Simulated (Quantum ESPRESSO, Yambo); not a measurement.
Planning a run of Yambo 5.3.0 on SiC (F-43m). The input:

```
HF_and_locXC
gw0
dyson
ppa
em1d
rim_cut
RandQpts= 1000000
RandGvec= 59 RL
EXXRLvcs= 74 Ry
VXCRLvcs= 296 Ry
Chimod= "HARTREE"
% BndsRnXp
 1 | 58 |
%
NGsBlkXp= 10.5 Ry
% LongDrXp
 1 | 1 | 1 |
%
% GbndRnge
 1 | 58 |
%
DysSolver= "n"
ExtendOut
PPAPntXp= 27.21138 eV
% QPkrange
 1 | 1 | 3 | 6 |
 13 | 13 | 3 | 6 |
%
QpgFull
```

```sh
OMP_NUM_THREADS=1 mpirun -n 8 yambo -F gw6.in -J gw6,gw2_W -C gw6 > gw6.log
```

The stored states that it reads are on a 6×6×6 mesh. Symmetry: F-43m, No. 216, cubic system. Conventional cell: a = 4.358 Å, b = 4.358 Å, c = 4.358 Å, α = 90.00°, β = 90.00°, γ = 90.00°. Nearest to Si lie 4 C at 1.89 Å. Nearest to C lie 4 Si at 1.89 Å. Farther neighbours are not listed.

Q: How long will it take on 8 MPI ranks of Intel Xeon 6975P-C (Granite Rapids), shared host, and how much memory?

It took 63 s; on shared hardware allow 31 s to 2.1 min. Peak host memory was 2.4 GiB.

The screening grows as filled bands × empty bands × pairs of k points, times the square of the screening basis for the matrix.

[Paths, hosts, dates, memory and timing lines, banners, echoed tables and standing remarks are left out of the program output.]

[Logs are printed without paths, hosts, clocks, repeated set-up lines and the standing remarks that a program may print on its own settings, such as how far it seeks lower states.]

[Runs of the session that timed out or met a known fault of the program may be left out.]

[Hosts, paths, dates, database ids (printed as entryN), source tags and the programs' standing remarks are cut or masked in the printed files.]

[This study's Quantum ESPRESSO runs used version 7.5.]
